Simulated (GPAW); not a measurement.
Planning a run of GPAW 26.7.0 on MgS (P6_3mc). The input:

```python
import json
import numpy as np
from gpaw.mpi import world
from gpaw.response.g0w0 import G0W0

gw = G0W0('full.gpw',
    filename='gw',
    kpts=[0],
    bands=(14, 18),
    ecut=np.float64(156.878),
    integrate_gamma='WS',
    ppa=True,
    ecut_extrapolation=True)
gw.calculate()
res = {mode: {k: v for k, v in r.items() if k != 'sigma_eskwn'}
       for mode, r in gw.all_results.items()}

if world.rank == 0:
    with open('result.json', 'w') as f:
        json.dump(res, f, default=lambda x: x.tolist())
```

```sh
mpirun -n 4 gpaw python run.py
```

The stored states that it reads are on a 3×3×2 mesh. It takes space group P6_3mc (No. 186, hexagonal). Conventional cell: a = 4.075 Å, b = 4.075 Å, c = 6.496 Å, α = 90.00°, β = 90.00°, γ = 120.00°. Nearest to Mg lie 4 S at 2.47 to 2.49 Å. S has 4 Mg at 2.47 to 2.49 Å nearest. Farther neighbours and most contacts between anions are not listed.

Q: Estimate wall time and host memory on 4 MPI ranks of Arm Neoverse V1, shared host.

It took 1.9 min; on shared hardware allow 57 s to 3.8 min. Peak host memory was 1.7 GiB.

The screening grows as filled bands × empty bands × pairs of k points, times the square of the screening basis for the matrix.

[Paths, hosts, dates, memory and timing lines, banners, echoed tables and standing remarks are left out of the program output.]

[Logs are printed without paths, hosts, clocks, repeated set-up lines and the standing remarks that a program may print on its own settings, such as how far it seeks lower states.]

[Runs of the session that timed out or met a known fault of the program may be left out.]

[Hosts, paths, dates, database ids (printed as entryN), source tags and the programs' standing remarks are cut or masked in the printed files.]
